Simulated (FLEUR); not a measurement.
**GdOF: parallel and opposed starts**

The structure is trigonal, space group R-3m (No. 166). Conventional cell: a = 3.861 Å, b = 3.861 Å, c = 19.259 Å, α = 90.00°, β = 90.00°, γ = 120.00°. Nearest to Gd lie 4 O at 2.30 to 2.31 Å and 4 F at 2.47 Å. Nearest to O lie 4 Gd at 2.30 to 2.31 Å. F has 4 Gd at 2.47 Å nearest. Farther neighbours and most contacts between anions are not listed.

```xyz
6
Lattice="1.9304 1.1145 6.4197 -1.9304 1.1145 6.4197 0.0000 -2.2290 6.4197" Properties=species:S:1:pos:R:3 pbc="T T T"
Gd    0.0000    0.0000    4.6518
Gd    0.0000    0.0000   14.6074
O     0.0000    0.0000    2.3464
O     0.0000    0.0000   16.9128
F     0.0000    0.0000    7.1250
F     0.0000    0.0000   12.1342
```

```
method                                                                      : PBE with U = 6 eV on Gd f; all-electron FLAPW, Dirac cores, scalar-relativistic bands (and 1 further level or step)
program                                                                     : FLEUR MaX-R8.1
settings of one run                                                         : kmax 3.92 1/bohr, gmax 11.8 1/bohr, muffin tin radii Gd: 2.71, O: 1.53, F: 1.84 bohr, lmax Gd: [10, 8], O: [6, 4], F: [8, 6], hist occupations, smearing width 0.05 eV, mixer Anderson, mixing 0.05, max iterations 130, stop 0.0001 me/bohr³, collinear spin, 6×6×6 k-mesh, double counting FLL, mesh matched on, seeded occupations whole cubic f orbitals, Hund's first rule, starting moments 7 -7 0 0 0 0 μB
cost                                                                        : 4 runs, 16 min in all on 4 MPI ranks of Arm Neoverse V1, shared host (the runs of this entry)
notes                                                                       : This is the lowest of 2 finished starts, no proof of the ground state.
lowest state found                                                          : antiferromagnetic (initial antiferro +-)
largest site spin moment                                                    : 7.00 μB
next finished state                                                         : ferromagnetic, 1.04 meV a seeded atom higher
orbital moment on the atom of largest spin, along its spin (spin–orbit run) : 0.00343 μB
spin plus orbital moment                                                    : Gd 6.99 μB
```

The lowest state found is antiferromagnetic, reached from the start antiferro +-, with moments up to 7.00 μB. The two lowest states lie so close that the mesh, the functional or spin–orbit coupling could swap them.

[Logs and program files are shortened in this print: banners, set-up blocks, solver, clock and traceback lines can be left out without a mark of their own.]

[Logs are printed without paths, hosts, clocks, repeated set-up lines and the standing remarks that a program may print on its own settings, such as how far it seeks lower states.]

[Hosts, paths, dates, database ids (printed as entryN), source tags and the programs' standing remarks are cut or masked in the printed files.]

[Where a cell is said to come from a database of computed structures, the database is the Materials Project.]
